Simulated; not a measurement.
Consider MnMoN2, space group P6_3/mmc.

```xyz
8
Lattice="2.9250 0.0000 0.0000 -1.4625 2.5331 0.0000 0.0000 0.0000 11.1129" Properties=species:S:1:pos:R:3 pbc="T T T"
Mn    0.0000    0.0000    0.0000
Mn    0.0000    0.0000    5.5565
Mo    0.0000    0.0000    8.3347
Mo    0.0000    0.0000    2.7782
N     1.4625    0.8444    9.6301
N     0.0000    1.6887    4.0737
N     1.4625    0.8444    7.0392
N     0.0000    1.6887    1.4828
```

Method: PBEsol; plane-wave spin-polarised DFT, collinear, default PAW files, self-consistent single point. Settings: cutoff 420 eV, 10×10×2 k-mesh, Fermi-Dirac occupations, smearing width 0.1 eV, initial order ferro ++++, supercell matrix ([1, 0, 0], [0, 1, 0], [0, 0, 1]), start orbitals atoms, PAW set soft 2, starting moments 4.5 4.5 2 2 0 0 0 0 μB. The run is spin-polarised. Functional: PBEsol. The cell is a computed entry of a database, at its computed volume; whether it is the phase that this substance takes at low temperature was not checked, so the results belong to this structure alone.

In doubt: warnings of the run leave room for a lower electronic state, so energies may not be the lowest and differences between runs may mislead.

Predict the site moment.

The site moments add up to 6.29 μB, near the cell's 6.89 μB; the rest lies between the atoms. Symmetry leaves 3 kinds of site among the 8 atoms, and equivalent atoms carry values of equal size. Of the site moment by atom, the largest in size is 3.06 μB, on Mn1.

Site moment by atom:

```
atom  site moment (μB)
 Mn1              3.06
 Mn2              3.06
 Mo3              0.06
 Mo4              0.06
  N5              0.01
  N6              0.01
  N7              0.01
  N8              0.01
```

Cost of the run (SCF, PBEsol, spin-polarised, MnMoN2, 8 atoms, k-mesh 10×10×2, cutoff 420 eV): 7 s of wall time on 4 threads of Arm Neoverse V1, shared host.

[Logs and program files are shortened in this print: banners, set-up blocks, solver, clock and traceback lines can be left out without a mark of their own.]

[Logs are printed without paths, hosts, clocks, repeated set-up lines and the standing remarks that a program may print on its own settings, such as how far it seeks lower states.]

[Hosts, paths, dates, database ids (printed as entryN), source tags and the programs' standing remarks are cut or masked in the printed files.]

[Where a cell is said to come from a database of computed structures, the database is the Materials Project.]
